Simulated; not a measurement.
**Collinear magnetic orders of EuZn2Si2**

Aim: find out whether EuZn2Si2 carries moments, and which collinear order costs least.

Calculated with an electronic-structure code; PBEsol with U = 6 eV on Eu f; plane-wave spin-polarised DFT, collinear, default PAW files, self-consistent single point.

Most raw output is cut from this account.

In doubt: couplings from runs with rigid moments are approximate, which bears on exchange couplings and what follows from them.

## (1) Starting point

It takes space group I4/mmm (No. 139, tetragonal). The conventional cell has a = 4.241 Å, b = 4.241 Å, c = 10.146 Å, α = 90.00°, β = 90.00°, γ = 90.00°. Eu has 10 Si at 3.22 to 3.89 Å and 8 Zn at 3.31 Å nearest. Zn has 4 Si at 2.52 Å and 4 Zn at 3.00 Å and 4 Eu at 3.31 Å nearest. Nearest to Si lie 1 Si at 2.36 Å and 4 Zn at 2.52 Å and 5 Eu at 3.22 to 3.89 Å. Farther neighbours are not listed.

## (2) Start 1: ferro +

The density is converged from the given moments; the state reached depends on that start.

All moments start parallel, the simplest order.

File input.yaml:

```yaml
crystal:
  lattice:
    - [-2.1204497006, 2.1204497006, 5.072958973]
    - [2.1204497006, -2.1204497006, 5.072958973]
    - [2.1204497006, 2.1204497006, -5.072958973]
  atoms:
    - { symbol: Eu, position: [0.0, 0.0, 0.0], spin: 7.0 }
    - { symbol: Zn, position: [0.25, 0.75, 0.5] }
    - { symbol: Zn, position: [0.75, 0.25, 0.5] }
    - { symbol: Si, position: [0.61649902, 0.61649902, 0.0] }
    - { symbol: Si, position: [0.38350098, 0.38350098, 0.0] }
magnetization:
  spin_polarized: true
kpoints:
  mp_grid: { grid: [14, 14, 14] }
hamiltonian:
  xc: pbesol
  hubbard:
    sites: [{ species: Eu, l: f, u_eff: 6.0 }]
    projectors: ortho-atomic
scf:
  occupations: { method: fermi_dirac, width: 0.1 }
  lower_state_search: "off"
checkpoint:
  write: ground.run
  compress: false
  write_wavefunctions: false
  write_every: 100000
```

Run with:

```bash
dft run input.yaml --threads 4 --pin off --max-ram 8192MiB --backend cpu --events-out ev --progress --plain --runs-dir out
```

Run time: 48 s. Hardware: 4 threads of Arm Neoverse V1, shared host; peak memory 1.4 GiB.

Site moment by atom:

```
atom  site moment (μB)
 Eu1              6.90
 Zn2             -0.01
 Zn3             -0.01
 Si4             -0.02
 Si5             -0.02
```

The run ends ferromagnetic, with moments up to 6.90 μB.

## (3) Start 2: antiferro q=(0,0,1/2) +−

Wavevectors q are in fractions of the reciprocal vectors of the first cell as typed.

Opposed moments come next; the k mesh has the same density, so that energies compare.

This order needs a doubled cell of 10 atoms.

input.yaml, the sections that differ from step 2:

```yaml
crystal:
  lattice:
    - [-2.1204497006, 2.1204497006, 5.072958973]
    - [2.1204497006, -2.1204497006, 5.072958973]
    - [4.2408994012, 4.2408994012, -10.145917946]
  atoms:
    - { symbol: Eu, position: [0.0, 0.0, 0.0], spin: 7.0 }
    - { symbol: Eu, position: [0.0, 0.0, 0.5], spin: -7.0 }
    - { symbol: Zn, position: [0.25, 0.75, 0.25] }
    - { symbol: Zn, position: [0.25, 0.75, 0.75] }
    - { symbol: Zn, position: [0.75, 0.25, 0.25] }
    - { symbol: Zn, position: [0.75, 0.25, 0.75] }
    - { symbol: Si, position: [0.61649902, 0.61649902, 0.0] }
    - { symbol: Si, position: [0.61649902, 0.61649902, 0.5] }
    - { symbol: Si, position: [0.38350098, 0.38350098, 0.0] }
    - { symbol: Si, position: [0.38350098, 0.38350098, 0.5] }
kpoints:
  mp_grid: { grid: [14, 14, 7] }
# magnetization, hamiltonian, scf, checkpoint: as in step 2
```

Wall time 1.7 min (4 threads); peak memory 4 GiB; 6.7 min of CPU time.

Site moment by atom:

```
atom  site moment (μB)
 Eu1              6.90
 Eu2             -6.90
 Zn3              0.00
 Zn4              0.00
 Zn5              0.00
 Zn6              0.00
 Si7              0.00
 Si8              0.00
 Si9              0.00
Si10              0.00
```

The run ends antiferromagnetic, with moments up to 6.90 μB, 1.16 meV an atom above the first run in free energy.

## (4) Start 3: antiferro q=(0,1/2,0) +−

The cell is doubled to 10 atoms to hold this order.

This run holds the same structure in another cell (b 5.893 → 11.786 Å, c 11.786 → 5.893 Å).

input.yaml, the sections that differ from step 3:

```yaml
crystal:
  lattice:
    - [-2.1204497006, 2.1204497006, 5.072958973]
    - [4.2408994012, -4.2408994012, 10.145917946]
    - [2.1204497006, 2.1204497006, -5.072958973]
  atoms:
    - { symbol: Eu, position: [0.0, 0.0, 0.0], spin: 7.0 }
    - { symbol: Eu, position: [0.0, 0.5, 0.0], spin: -7.0 }
    - { symbol: Zn, position: [0.25, 0.375, 0.5] }
    - { symbol: Zn, position: [0.25, 0.875, 0.5] }
    - { symbol: Zn, position: [0.75, 0.125, 0.5] }
    - { symbol: Zn, position: [0.75, 0.625, 0.5] }
    - { symbol: Si, position: [0.61649902, 0.30824951, 0.0] }
    - { symbol: Si, position: [0.61649902, 0.80824951, 0.0] }
    - { symbol: Si, position: [0.38350098, 0.19175049, 0.0] }
    - { symbol: Si, position: [0.38350098, 0.69175049, 0.0] }
kpoints:
  mp_grid: { grid: [14, 7, 14] }
# magnetization, hamiltonian, scf, checkpoint: as in step 3
```

Run time: 3 min. Hardware: 4 threads; peak memory 6.1 GiB.

Site moment by atom:

```
atom  site moment (μB)
 Eu1              6.90
 Eu2             -6.90
 Zn3              0.00
 Zn4              0.00
 Zn5              0.00
 Zn6              0.00
 Si7              0.00
 Si8              0.00
 Si9              0.00
Si10              0.00
```

The run ends antiferromagnetic, with moments up to 6.90 μB, 0.473 meV an atom above the first run in free energy.

## (5) Start 4: antiferro q=(1/2,1/2,1/2) +−

The cell is doubled to 10 atoms to hold this order.

This run holds the same structure in another cell (a 5.893 → 11.786 Å, b 11.786 → 10.146 Å, c 5.893 → 4.241 Å, α 137.8 → 90.0°, β 137.8 → 68.9°, γ 61.2 → 30.6°).

input.yaml, the sections that differ from step 4:

```yaml
crystal:
  lattice:
    - [-4.2408994012, 4.2408994012, 10.145917946]
    - [0.0, 0.0, 10.145917946]
    - [0.0, 4.2408994012, 0.0]
  atoms:
    - { symbol: Eu, position: [0.0, 0.0, 0.0], spin: 7.0 }
    - { symbol: Eu, position: [0.5, 0.0, 0.0], spin: -7.0 }
    - { symbol: Zn, position: [0.5, 0.75, 0.5] }
    - { symbol: Zn, position: [0.0, 0.75, 0.5] }
    - { symbol: Zn, position: [0.0, 0.25, 0.5] }
    - { symbol: Zn, position: [0.5, 0.25, 0.5] }
    - { symbol: Si, position: [0.0, 0.61649902, 0.0] }
    - { symbol: Si, position: [0.5, 0.61649902, 0.0] }
    - { symbol: Si, position: [0.0, 0.38350098, 0.0] }
    - { symbol: Si, position: [0.5, 0.38350098, 0.0] }
kpoints:
  mp_grid: { grid: [7, 14, 14] }
# magnetization, hamiltonian, scf, checkpoint: as in step 4
```

Elapsed: 94 s, on 4 threads; peak memory 2.7 GiB.

The run ends antiferromagnetic, with moments up to 6.90 μB, 0.992 meV an atom above the first run in free energy.

## (6) Energies of the orders

Lowest of the starts tried; no proof of the ground state. Ranking, by row:

```
                 typed order        final state  order kept  energy over the lowest (meV an atom)  energy (meV a magnetic atom)  largest moment (μB)  net moment (μB a cell)  atoms
                     ferro +      ferromagnetic         yes                                     0                             0                6.902                   7.016      5
    antiferro q=(0,1/2,0) +-  antiferromagnetic         yes                                 0.473                         2.367                6.902                       0     10
antiferro q=(1/2,1/2,1/2) +-  antiferromagnetic         yes                                 0.992                         4.958                6.898                       0     10
    antiferro q=(0,0,1/2) +-  antiferromagnetic         yes                                 1.165                         5.824                6.897                       0     10
```

## (7) Check by the couplings

Couplings from a run on the lowest state (rigid moments), the nearest shells, then any above a tenth of the largest J:

```
 pair  distance (Å)  mean J (meV)  range within the shell (meV)
Eu–Eu          4.24         0.422                             0
Eu–Eu          5.89         0.212                             0
Eu–Eu          6.00        -0.211                             0
Eu–Eu          8.41        0.0418                             0
Eu–Eu          8.48        0.0204                             0
Eu–Eu          9.48       -0.0270                             0
Eu–Eu         10.15        0.0398                             0
Eu–Eu         10.33       -0.0368                             0
```

With E = −Σ J e·e over ordered pairs, summed pair by pair out to 11.94 Å, the orders cost (meV a magnetic atom):

```
                 typed order  self-consistent  from the couplings
                     ferro +              0.0                 0.0
    antiferro q=(0,1/2,0) +-              2.4                 2.1
antiferro q=(1/2,1/2,1/2) +-              5.0                 4.0
    antiferro q=(0,0,1/2) +-              5.8                 5.3
```

## (8) Outcome

| Quantity | Value |
| --- | --- |
| lowest state found | ferromagnetic (typed ferro +) |
| largest site moment in that state | 6.90 μB |
| net moment a cell in that state | 7.02 μB |
| next state | antiferromagnetic, 2.37 meV a magnetic atom higher |

**Reading.** Of the runs that finished, the ferromagnetic state from the start «ferro +» lies lowest, with moments up to 6.90 μB, 2.4 meV a magnetic atom below the next, an antiferromagnetic state. The moments on Eu change by no more than 1 % between the orders, so they keep their size. A coupling run on the lowest state with moments reads a negative rotation (-0.24 meV a cell at q = (0.07, -0.07, 0.07) of its cell, a point of a coarse mesh), so another order, collinear or not, may lie lower; for orders in the ranking the self-consistent energies outweigh this reading. The couplings rank the orders as the self-consistent runs do; the largest miss is 0.929 meV, on an order at 4.96 meV.

What this leaves open: Only free energies at a smearing of 0.1 eV are compared; with states at the Fermi level the differences shift at zero width. Only 4 distinct collinear end states were compared; further patterns, canted and longer-period orders are not in the ranking. The cell is a computed entry of a database, at its computed volume; whether it is the phase that this substance takes at low temperature was not checked, so the results belong to this structure alone. The program's own search for lower states was off in the run that this rests on. The 4f shell is half filled, so it carries no orbital moment to first order.

[Logs and program files are shortened in this print: banners, set-up blocks, solver, clock and traceback lines can be left out without a mark of their own.]

[Logs are printed without paths, hosts, clocks, repeated set-up lines and the standing remarks that a program may print on its own settings, such as how far it seeks lower states.]

[Hosts, paths, dates, database ids (printed as entryN), source tags and the programs' standing remarks are cut or masked in the printed files.]

[Where a cell is said to come from a database of computed structures, the database is the Materials Project.]
